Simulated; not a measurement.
**Er (hcp): relaxation for a chemical potential**

A reference phase for chemical potentials: Er (hcp).

Main program and level: unnamed code; plane-wave PAW DFT, PBEsol; relaxation of a reference phase for chemical potentials; PAW set soft_1.

In doubt: a part-filled 4f shell, where there is one, can sit in one of many states, so energies may not be the lowest and differences between runs may mislead; derivatives with an open 4f shell can jump between states, which bears on forces and vibrations.

## 1. Set-up

It takes space group P6_3/mmc (No. 194, hexagonal). The conventional cell has a = 3.559 Å, b = 3.559 Å, c = 5.587 Å, α = 90.00°, β = 90.00°, γ = 120.00°. Nearest to Er lie 12 Er at 3.47 to 3.56 Å.

## 2. Reference phase

Cell and atoms are relaxed together, until forces and stress fall under their thresholds.

File Er.pbesol/input.yaml:

```yaml
crystal:
  lattice:
    - [3.5588, 0.0, 0.0]
    - [-1.7794, 3.082011207, 0.0]
    - [0.0, 0.0, 5.5874]
  atoms:
    - { symbol: Er, position: [0.3333333333, 0.6666666667, 0.25], spin: 3.0 }
    - { symbol: Er, position: [0.6666666667, 0.3333333333, 0.75], spin: 3.0 }
magnetization:
  spin_polarized: true
basis:
  ecutwfc: 420
  xc_grid: 2
hamiltonian:
  xc: pbesol
  pseudopotentials: { kind: paw, paw: { folder: soft_1 }, xc_functional: pbe }
kpoints:
  mp_grid: { grid: [12, 12, 7] }
scf:
  occupations: { method: fermi_dirac, width: 0.05 }
  max_iter: 150
output:
  forces: true
  stress: true
relax:
  f_tol: 0.01
  max_steps: 60
  cell: {}
checkpoint:
  write: "../Er.pbesol.run"
  compress: false
  write_wavefunctions: false
  write_every: 100000
```

Command:

```bash
$ dft run input.yaml --threads 4 --pin off --max-ram 13189MiB --backend cpu --events-out ev --progress --plain --runs-dir out
```

Numbers of over 12 decimals in the logs are rounded to 6 here.

Output:

```text
[... repeated set-up lines and file paths are left out, and long positions are rounded to six places ...]
Warning: where an SCF of this run starts from atoms to list the orders of its open shells, Er (sites 0, 1, from 0) starts with 2.48 μB on its 4f shell and 0.48 μB on its 5d shell, in the place of the 3.00 μB that the deck gives it: its open shells can hold no [...]
Engine: dft, aarch64-unknown-linux-gnu
Pseudopotentials: kind: paw
Pseudopotential: Er, paw, valence charge 22, recommended cutoff 420 eV (normal), soft_1/Er.paw
Functional definition: PBEsol
  exchange = pbesol_x
  correlation = pbesol_c
Crystal: 2 atoms, lattice volume = 61.284 Å³
Basis set: ecut = 420 eV, 1177 PW (Γ), exchange–correlation on 48×48×80 points (8 copies of the dense FFT grid, shifted against one another)
Bands: 30, of which v1, the nominal top of the filled ones, is band 22 counted from 1 (21 counted from 0)
Symmetry: 24 space group operations
Space group: P63/mmc (ITA 194), of the structure as read, at distance tolerance 3.9e-5 Å
Magnetic group: BNS 194.263 (UNI 1493), of the structure as read, at distance tolerance 3.9e-5 Å
k-points: 76 of 1008
Non-local potential: Er, projectors of the file, l = 0: 3, l = 1: 2, l = 2: 2, l = 3: 3
PAW form: soft (Blöchl's): semilocal exchange-correlation on the pseudo side does not see the compensation charge
PAW frozen core: Er, regenerated for the run's functional, and the local potential with it (the file was generated under x = pbe(κ = 0.804, μ = 0.219515), c = pbe(β = 0.066725))
PAW one-centre angular grid: Er, 590 points (default); XC on 64 Gauss nodes
Initial density: superposition of atomic densities (chi_scale 0.1, normalization cell)
Starting moments: Σ|m| = 6 μB on 2 of 2 sites
Initial wavefunctions: pseudopotential atomic-orbital guess
Functional: x = pbesol(κ = 0.804, μ = 0.123457), c = pbesol(β = 0.046)
iter 1 solved again at ethr=9.34e-4 eV; its pass at ethr=3.10e-3 eV (dr2=4.11e-1 eV) is discarded
SCF iter   1: F=—  HF=-23947.722368 eV  |F-HF|=—  |Δ(HF+E_count)|=         —  Δρ=1.68e-2 (↑1.68e-2 ↓1.52e-2)  dr2=4.05e-1  dr2_m=3.00e-2  M=5.166 μB ∫|m|=5.166 μB  β_m=0.30  ethr=9.34e-4  ⟨swp⟩=1.7  Hψ=27875  notcnv=0
Mixer restart at iter 1: flushing history
preconditioner: auto → Kerker (q_TF=auto, 2.582 Å⁻¹)  [metal: Δε(μ)=0.002 eV  Ē_g=9.265 eV  σ=0.050 eV  W_gap=0.01  n_scr=22 (ndim 8)  ℏωp=30.0 eV  f_vac=0.000  D(μ)=42.57/eV (n_scr^D=1458)]
spin=Collinear: Kerker preconditioning applied to the charge; magnetization (m = ρ↑ − ρ↓) channel mixes plain (no charge-response kernel on spin).
SCF iter   2: F=—  HF=-23947.706359 eV  |F-HF|=—  |Δ(HF+E_count)|=   1.60e-2  Δρ=9.60e-3 (↑9.60e-3 ↓8.30e-3)  dr2=1.12e-1  dr2_m=1.97e-2  M=5.079 μB ∫|m|=5.079 μB  β_m=0.41  ethr=9.21e-4  ⟨swp⟩=3.1  Hψ=8763  notcnv=0
SCF iter   3: F=—  HF=-23948.629985 eV  |F-HF|=—  |Δ(HF+E_count)|=         —  Δρ=1.89e-2 (↑4.94e-3 ↓1.89e-2)  dr2=8.69e-2  dr2_m=4.89e-2  M=5.154 μB ∫|m|=5.158 μB  β_m=1.00  ethr=2.54e-4  ⟨swp⟩=3.3  Hψ=9659  notcnv=0  defer=41
Mixer restart at iter 3: flushing history
SCF iter   4: F=—  HF=-23948.055436 eV  |F-HF|=—  |Δ(HF+E_count)|=   5.75e-1  Δρ=2.70e-3 (↑2.70e-3 ↓2.02e-3)  dr2=7.17e-3  dr2_m=1.12e-3  M=5.083 μB ∫|m|=5.091 μB  β_m=0.41  ethr=1.14e-4  ⟨swp⟩=4.1  Hψ=11927  notcnv=0  defer=41
SCF iter   5: F=—  HF=-23948.051800 eV  |F-HF|=—  |Δ(HF+E_count)|=   3.64e-3  Δρ=2.47e-3 (↑1.25e-3 ↓2.47e-3)  dr2=7.78e-3  dr2_m=8.19e-4  M=5.069 μB ∫|m|=5.078 μB  β_m=0.42  ethr=1.63e-5  ⟨swp⟩=3.2  Hψ=12428  notcnv=0  defer=32
SCF iter   6: F=—  HF=-23948.051612 eV  |F-HF|=—  |Δ(HF+E_count)|=   1.88e-4  Δρ=1.30e-3 (↑1.25e-3 ↓1.30e-3)  dr2=3.06e-3  dr2_m=3.50e-4  M=5.053 μB ∫|m|=5.063 μB  β_m=0.66  ethr=1.63e-5  ⟨swp⟩=2.0  Hψ=7133  notcnv=0  defer=32
SCF iter   7: F=—  HF=-23948.052059 eV  |F-HF|=—  |Δ(HF+E_count)|=   4.47e-4  Δρ=6.15e-4 (↑6.15e-4 ↓6.03e-4)  dr2=4.84e-4  dr2_m=4.94e-5  M=5.008 μB ∫|m|=5.021 μB  β_m=0.83  ethr=6.96e-6  ⟨swp⟩=2.3  Hψ=8309  notcnv=0  defer=32
SCF iter   8: F=—  HF=-23948.052807 eV  |F-HF|=—  |Δ(HF+E_count)|=   7.48e-4  Δρ=2.90e-4 (↑2.80e-4 ↓2.90e-4)  dr2=3.69e-5  dr2_m=3.05e-5  M=4.965 μB ∫|m|=4.982 μB  β_m=0.78  ethr=1.10e-6  ⟨swp⟩=2.7  Hψ=9991  notcnv=0  defer=32
SCF iter   9: F=—  HF=-23948.052993 eV  |F-HF|=—  |Δ(HF+E_count)|=   1.86e-4  Δρ=2.07e-4 (↑2.07e-4 ↓1.45e-4)  dr2=1.82e-5  dr2_m=1.16e-5  M=4.946 μB ∫|m|=4.965 μB  β_m=0.89  ethr=8.38e-8  ⟨swp⟩=3.3  Hψ=11093  notcnv=0  defer=32
SCF iter  10: F=—  HF=-23948.053060 eV  |F-HF|=—  |Δ(HF+E_count)|=   6.65e-5  Δρ=7.64e-5 (↑5.77e-5 ↓7.64e-5)  dr2=2.84e-6  dr2_m=1.79e-6  M=4.931 μB ∫|m|=4.953 μB  β_m=0.94  ethr=4.14e-8  ⟨swp⟩=3.1  Hψ=10170  notcnv=0  defer=32
SCF iter  11: F=—  HF=-23949.386816 eV  |F-HF|=—  |Δ(HF+E_count)|=         —  Δρ=2.17e-2 (↑6.65e-4 ↓2.17e-2)  dr2=3.09e-2  dr2_m=6.60e-2  M=4.980 μB ∫|m|=4.994 μB  β_m=1.00  ethr=6.45e-9  ⟨swp⟩=3.3  Hψ=11567  notcnv=0  defer=32
Mixer restart at iter 11: flushing history
SCF iter  12: F=—  HF=-23948.053918 eV  |F-HF|=—  |Δ(HF+E_count)|=    1.33e0  Δρ=1.58e-3 (↑1.32e-3 ↓1.58e-3)  dr2=1.75e-3  dr2_m=2.04e-4  M=5.012 μB ∫|m|=5.021 μB  β_m=0.94  ethr=1.14e-4  ⟨swp⟩=3.2  Hψ=10528  notcnv=0  defer=33
SCF iter  13: F=—  HF=-23948.058499 eV  |F-HF|=—  |Δ(HF+E_count)|=   4.58e-3  Δρ=2.21e-3 (↑1.76e-3 ↓2.21e-3)  dr2=6.35e-3  dr2_m=9.23e-5  M=5.042 μB ∫|m|=5.051 μB  β_m=0.94  ethr=3.99e-6  ⟨swp⟩=3.1  Hψ=13975  notcnv=0  defer=31
SCF iter  14: F=—  HF=-23948.053538 eV  |F-HF|=—  |Δ(HF+E_count)|=   4.96e-3  Δρ=4.17e-4 (↑2.48e-4 ↓4.17e-4)  dr2=5.93e-5  dr2_m=3.83e-5  M=5.044 μB ∫|m|=5.053 μB  β_m=0.89  ethr=3.99e-6  ⟨swp⟩=3.0  Hψ=11904  notcnv=0  defer=31
SCF iter  15: F=—  HF=-23948.053652 eV  |F-HF|=—  |Δ(HF+E_count)|=   1.14e-4  Δρ=1.94e-4 (↑1.75e-4 ↓1.94e-4)  dr2=9.27e-6  dr2_m=1.55e-5  M=5.057 μB ∫|m|=5.065 μB  β_m=0.94  ethr=1.35e-7  ⟨swp⟩=3.2  Hψ=11341  notcnv=0  defer=30
SCF iter  16: F=—  HF=-23948.053748 eV  |F-HF|=—  |Δ(HF+E_count)|=   9.54e-5  Δρ=1.25e-4 (↑1.03e-4 ↓1.25e-4)  dr2=6.42e-6  dr2_m=5.44e-6  M=5.071 μB ∫|m|=5.079 μB  β_m=0.97  ethr=2.11e-8  ⟨swp⟩=3.3  Hψ=10654  notcnv=0  defer=30
SCF iter  17: F=—  HF=-23948.053796 eV  |F-HF|=—  |Δ(HF+E_count)|=         —  Δρ=6.38e-5 (↑2.24e-5 ↓6.38e-5)  dr2=2.70e-6  dr2_m=6.33e-7  M=5.087 μB ∫|m|=5.094 μB  ethr=1.46e-8  ⟨swp⟩=3.3  Hψ=11234  notcnv=0  defer=30
Mixer restart at iter 17: flushing history
[...]
SCF iter  31: F=—  HF=-23948.003856 eV  |F-HF|=—  |Δ(HF+E_count)|=   5.53e-3  Δρ=1.18e-3 (↑6.82e-4 ↓1.18e-3)  dr2=6.05e-4  dr2_m=1.58e-4  M=4.872 μB ∫|m|=4.904 μB  β_m=0.66  ethr=1.20e-5  ⟨swp⟩=3.1  Hψ=11899  notcnv=0  defer=34
SCF iter  32: F=—  HF=-23948.004159 eV  |F-HF|=—  |Δ(HF+E_count)|=         —  Δρ=2.54e-4 (↑8.74e-5 ↓2.54e-4)  dr2=3.22e-5  dr2_m=9.55e-6  M=4.869 μB ∫|m|=4.902 μB  ethr=1.37e-6  ⟨swp⟩=2.3  Hψ=8945  notcnv=0  defer=34
Mixer restart at iter 32: flushing history
SCF iter  33: F=—  HF=-23948.053086 eV  |F-HF|=—  |Δ(HF+E_count)|=         —  Δρ=1.06e-5 (↑9.44e-6 ↓1.06e-5)  dr2=3.25e-8  dr2_m=5.01e-8  M=4.918 μB ∫|m|=4.945 μB  β_m=0.66  ethr=1.95e-10  ⟨swp⟩=9.7  Hψ=19719  notcnv=0  defer=30
SCF iter  34: F=—  HF=-23948.053086 eV  |F-HF|=—  |Δ(HF+E_count)|=   1.63e-7  Δρ=8.30e-6 (↑7.55e-6 ↓8.30e-6)  dr2=2.16e-8  dr2_m=3.09e-8  M=4.917 μB ∫|m|=4.945 μB  β_m=0.83  ethr=7.39e-11  ⟨swp⟩=2.5  Hψ=9820  notcnv=0  defer=30
SCF iter  35: F=—  HF=-23948.053086 eV  |F-HF|=—  |Δ(HF+E_count)|=   2.92e-7  Δρ=6.20e-6 (↑5.52e-6 ↓6.20e-6)  dr2=3.51e-8  dr2_m=6.85e-9  M=4.916 μB ∫|m|=4.944 μB  β_m=0.59  ethr=4.92e-11  ⟨swp⟩=3.4  Hψ=11966  notcnv=0  defer=30  recentre
SCF iter  36: F=—  HF=-23948.053086 eV  |F-HF|=—  |Δ(HF+E_count)|=  5.71e-10  Δρ=2.65e-6 (↑2.65e-6 ↓2.54e-6)  dr2=5.36e-10  dr2_m=3.56e-9  M=4.916 μB ∫|m|=4.944 μB  β_m=0.79  ethr=4.92e-11  ⟨swp⟩=3.2  Hψ=10602  notcnv=0  defer=30
SCF iter  37: F=-23948.053086 eV  HF=-23948.053086 eV  |F-HF|=4.96e-8  |Δ(HF+E_count)|=   4.29e-8  Δρ=9.41e-6 (↑5.58e-7 ↓9.41e-6)  dr2=4.11e-8  dr2_m=1.26e-8  M=4.915 μB ∫|m|=4.944 μB  ethr=1.22e-12  ⟨swp⟩=2.5  Hψ=22580  notcnv=0
SCF 1 converged in 37 iterations: F = -23948.053086 eV  dr2 = 4.11e-8
  greatest PAW one-centre occupation: 1.000 electrons in one spin orbital (limit 2), on the Er atom at site 1 (counted from 0), in its partial waves of l = 0
relax step   1: F+E_penalty+E_count = -23948.05308632 eV  Δ(F+E_penalty+E_count) = +0.000e0 eV  max|allowed force component| = 1.850e-17 eV/Å  Δτ_max = 0.0000 Å  P = +0.677 GPa  Ω = 61.284 Å³  (37 SCF iters, dr2 threshold 1.00e-7 eV, accepted)
[... the SCF cycles and remarks between the steps are left out from here to the last step ...]
relax step   2: F+E_penalty+E_count = -23948.05719290 eV  Δ(F+E_penalty+E_count) = -4.107e-3 eV  max|allowed force component| = 2.776e-17 eV/Å  Δτ_max = 0.0000 Å  P = +0.262 GPa  Ω = 62.323 Å³  energy of the carried Pulay correction = -1.263e-4 eV  (9 SCF iters, dr2 threshold 2.00e-7 eV, accepted)
relax step   3: F+E_penalty+E_count = -23948.05796496 eV  Δ(F+E_penalty+E_count) = -7.721e-4 eV  max|allowed force component| = 1.850e-17 eV/Å  Δτ_max = 0.0000 Å  P = +0.007 GPa  Ω = 63.000 Å³  energy of the carried Pulay correction = -2.070e-4 eV  (9 SCF iters, dr2 threshold 2.00e-7 eV, accepted)
Initial wavefunctions: pseudopotential atomic-orbital guess (no wavefunctions were taken with the density)
iter 1 solved again at ethr=7.72e-9 eV; its pass at ethr=3.10e-3 eV (dr2=3.40e-6 eV) is discarded
SCF iter   1: F=—  HF=-23948.058182 eV  |F-HF|=—  |Δ(HF+E_count)|=         —  Δρ=2.30e-5 (↑1.72e-5 ↓2.30e-5)  dr2=1.84e-7  dr2_m=7.53e-8  M=4.917 μB ∫|m|=4.939 μB  β_m=0.65  ethr=7.72e-9  ⟨swp⟩=6.7  Hψ=45844  notcnv=0
SCF iter   2: F=—  HF=-23948.058183 eV  |F-HF|=—  |Δ(HF+E_count)|=   9.57e-7  Δρ=2.02e-5 (↑1.16e-5 ↓2.02e-5)  dr2=3.99e-7  dr2_m=2.17e-8  M=4.917 μB ∫|m|=4.939 μB  β_m=0.57  ethr=4.18e-10  ⟨swp⟩=3.3  Hψ=11214  notcnv=0
SCF iter   3: F=—  HF=-23948.058183 eV  |F-HF|=—  |Δ(HF+E_count)|=   1.62e-7  Δρ=4.15e-6 (↑4.15e-6 ↓3.09e-6)  dr2=3.02e-9  dr2_m=3.28e-9  M=4.917 μB ∫|m|=4.939 μB  β_m=0.51  ethr=4.18e-10  ⟨swp⟩=3.1  Hψ=10127  notcnv=0
SCF iter   4: F=—  HF=-23948.058183 eV  |F-HF|=—  |Δ(HF+E_count)|=   7.43e-8  Δρ=3.32e-6 (↑1.68e-6 ↓3.32e-6)  dr2=1.10e-8  dr2_m=1.24e-9  M=4.917 μB ∫|m|=4.939 μB  β_m=0.76  ethr=6.86e-12  ⟨swp⟩=4.1  Hψ=13702  notcnv=0
SCF iter   5: F=—  HF=-23948.058183 eV  |F-HF|=—  |Δ(HF+E_count)|=   1.73e-8  Δρ=8.91e-7 (↑4.90e-7 ↓8.91e-7)  dr2=4.79e-10  dr2_m=5.84e-11  M=4.917 μB ∫|m|=4.939 μB  β_m=0.82  ethr=6.86e-12  ⟨swp⟩=3.2  Hψ=10405  notcnv=0
SCF iter   6: F=—  HF=-23948.058183 eV  |F-HF|=—  |Δ(HF+E_count)|=   4.56e-8  Δρ=5.92e-7 (↑2.05e-7 ↓5.92e-7)  dr2=1.13e-10  dr2_m=5.65e-11  M=4.917 μB ∫|m|=4.939 μB  β_m=0.91  ethr=1.09e-12  ⟨swp⟩=2.4  Hψ=9365  notcnv=0
SCF iter   7: F=—  HF=-23948.058183 eV  |F-HF|=—  |Δ(HF+E_count)|=  7.71e-10  Δρ=3.90e-7 (↑1.15e-7 ↓3.90e-7)  dr2=6.84e-11  dr2_m=2.56e-11  M=4.917 μB ∫|m|=4.939 μB  β_m=0.96  ethr=1.00e-12  ⟨swp⟩=2.7  Hψ=9837  notcnv=0
SCF iter   8: F=—  HF=-23948.058183 eV  |F-HF|=—  |Δ(HF+E_count)|=  2.69e-10  Δρ=7.70e-8 (↑5.99e-8 ↓7.70e-8)  dr2=4.03e-12  dr2_m=1.67e-12  M=4.917 μB ∫|m|=4.939 μB  β_m=0.98  ethr=1.00e-12  ⟨swp⟩=2.7  Hψ=10096  notcnv=0
SCF iter   9: F=-23948.058183 eV  HF=-23948.058183 eV  |F-HF|=7.28e-12  |Δ(HF+E_count)|=  2.18e-11  Δρ=1.47e-7 (↑1.72e-8 ↓1.47e-7)  dr2=8.92e-12  dr2_m=3.46e-12  M=4.917 μB ∫|m|=4.939 μB  ethr=1.00e-12  ⟨swp⟩=7.8  Hψ=31086  notcnv=0
SCF 4 converged in 9 iterations: F = -23948.058183 eV  dr2 = 8.92e-12
relax step   4: F+E_penalty+E_count = -23948.05818301 eV  Δ(F+E_penalty+E_count) = -2.181e-4 eV  max|allowed force component| = 9.252e-18 eV/Å  Δτ_max = 0.0000 Å  P = +0.008 GPa  Ω = 63.000 Å³  stress off target by 2.07e-2 GPa  SCF on the basis re-selected at this cell (its energy is not comparable with the rows above)  (9 SCF iters)
basis re-selected at this cell: Δ(F+E_penalty+E_count) = -2.181e-4 eV, ΔP = +0.001 GPa vs the last step (what re-selecting the basis moved, of the pressure what is left beyond the Pulay correction that the steps carried, after the strain that the cell walked [...]
SCF converged after 9 iterations
Magnetization: 4.9170 μB (24.4585 up, 19.5415 down)
Absolute magnetization: 4.9319 μB (∫|ρ↑−ρ↓|, with the PAW one-centre terms)
Spin contamination: 0.0975 ħ² per cell (⟨S²⟩ above its minimum at these occupations)
Per-site moments (μB) at R_I (Å): [(2.449870, 1.450933), (2.449870, 1.450933)]
Free energy (F): -23948.058183 eV
Harris-Foulkes:  -23948.058183 eV  (|F-HF|=7.28e-12)
Internal energy: -23947.901890 eV  (E = F + TS)
E sigma→0 (E₀):  -23947.980037 eV
Entropy (-TS):   -0.156293 eV (-78.146 meV/atom)
Fermi energy:    12.097283 eV
--- Per-component energies (eV) ---
  E_band       = 19.026362
  E_kinetic    = 671.264746
  E_local      = -9742.243623  (includes V_loc(G=0)·N_el)
  E_nonlocal   = 2015.874438
  E_hartree    = 4110.863048
  E_xc         = -326.522063
  E_vxc        = -379.230716  (∫ρ·V_xc dr)
  E_paw        = -14306.077161  (= ΣΔE_a)
  E_vpaw       = -768.364154  (= ΣTr[D̂ρ^β])
  E_aug_tail   = -0.000043  (compensation charges beyond the density's cutoff)
  E_ewald      = -6373.001036
  E_core_change = 1.939805  (= ΣΔE_core)
  E_smearing   = -0.156293  (= −TS)
  E_closure    = 0.000000  (closes the sum)
  Σ components = -23948.058183   (vs F -23948.058183, Δ=0.00e0)
--- Forces (eV/Å), atoms counted from 1 ---
  atom   1  Er     0.00000000    -0.00000000     0.00000000
  atom   2  Er    -0.00000000     0.00000000     0.00000000
  max |Σ_I F_I| component: 4.63e-18 eV/Å
--- Stress (GPa, compression-positive) ---
        0.002232      -0.000000       0.000000
        0.000000       0.002232       0.000000
        0.000000       0.000000       0.020693
  P = ⅓ Tr σ = 0.0084 GPa (0.084 kbar)
--- Relaxed structure (3 steps of the walk, 3 accepted, 1 SCFs on fresh bases) ---
  F+E_penalty+E_count = -23948.05818301 eV   max|allowed force component| = 9.252e-18 eV/Å   (the final SCF, on the basis selected at the relaxed cell)
  cell:  # Å, volume = 63.0003 Å³
    - [3.573137, 0.0, 0.0]
    - [-1.786568, 3.094427, 0.0]
    - [0.0, 0.0, 5.697868]
  atoms:
    - { symbol: Er, position: [0.333333, 0.666667, 0.250000] }
    - { symbol: Er, position: [0.666667, 0.333333, 0.750000] }
```

It took 72 s on 4 threads of Arm Neoverse N1, shared host; peak memory 0.57 GiB; 4.5 min of CPU time.

The steps of the relaxation:

| step | energy less that of the first step (eV) | largest force component (eV/Å) | pressure (GPa) | volume (Å³) |
| --- | --- | --- | --- | --- |
| 1 | 0.0000 | 0.0000 | 0.68 | 61.28 |
| 2 | -0.0041 | 0.0000 | 0.26 | 62.32 |
| 3 | -0.0049 | 0.0000 | 0.01 | 63.00 |
| 4* | -0.0051 | 0.0000 | 0.01 | 63.00 |

Relaxation steps marked * repeat the geometry before them on a plane-wave basis chosen anew for their cell, so energy and pressure can jump there.

Forces are held to the 24 operations that the run works with; a distortion that breaks them can't arise in this run.

| conventional cell, symmetrised | before | after | change |
| --- | --- | --- | --- |
| a (Å) | 3.559 | 3.573 | +0.4 % |
| b (Å) | 3.559 | 3.573 | +0.4 % |
| c (Å) | 5.587 | 5.698 | +2.0 % |
| volume (Å³/atom) | 30.64 | 31.50 | +2.8 % |

Final coordinates:

```cif
data_structure
_symmetry_space_group_name_H-M 'P 1'
_symmetry_Int_Tables_number 1
_cell_length_a 3.5731
_cell_length_b 3.5731
_cell_length_c 5.6979
_cell_angle_alpha 90.000
_cell_angle_beta 90.000
_cell_angle_gamma 120.000
_cell_volume 63.00
loop_
_atom_site_label
_atom_site_type_symbol
_atom_site_fract_x
_atom_site_fract_y
_atom_site_fract_z
_atom_site_occupancy
Er1 Er 0.33333 0.66667 0.25000 1
Er2 Er 0.66667 0.33333 0.75000 1
```

Numbers from this step:

- total moment: 4.917 μB
- integral of the absolute spin density: 4.932 μB
- site moments: 2.450, 2.450 μB
- spin contamination: 0.09755
- energy per atom on the program's zero: -11973.9900 eV

Site moment by atom:

| atom | site moment (μB) |
| --- | --- |
| Er1 | 2.45 |
| Er2 | 2.45 |

The relaxation ends with a pressure of 0.01 GPa.

## 3. Summary of results

| Quantity | Value |
| --- | --- |
| volume per atom, start and end | 30.64 and 31.50 Å³ |
| cell vectors at the end, lengths | 3.573, 3.573, 5.698 Å |
| total moment per atom | 2.46 μB |

The cell grew by 2.8 % in volume. The energy per atom is on the program's own zero and has a meaning only in differences between runs alike. One magnetic start was tried, so a lower magnetic order may exist. Open 4f shells are treated poorly by a semilocal functional without U.

[Logs are printed without paths, hosts, clocks, repeated set-up lines and the standing remarks that a program may print on its own settings, such as how far it seeks lower states.]

[Elemental Th, Pa, Ac and Ra were run at their measured lattice, without relaxation.]

[Hosts, paths, dates, database ids (printed as entryN), source tags and the programs' standing remarks are cut or masked in the printed files.]
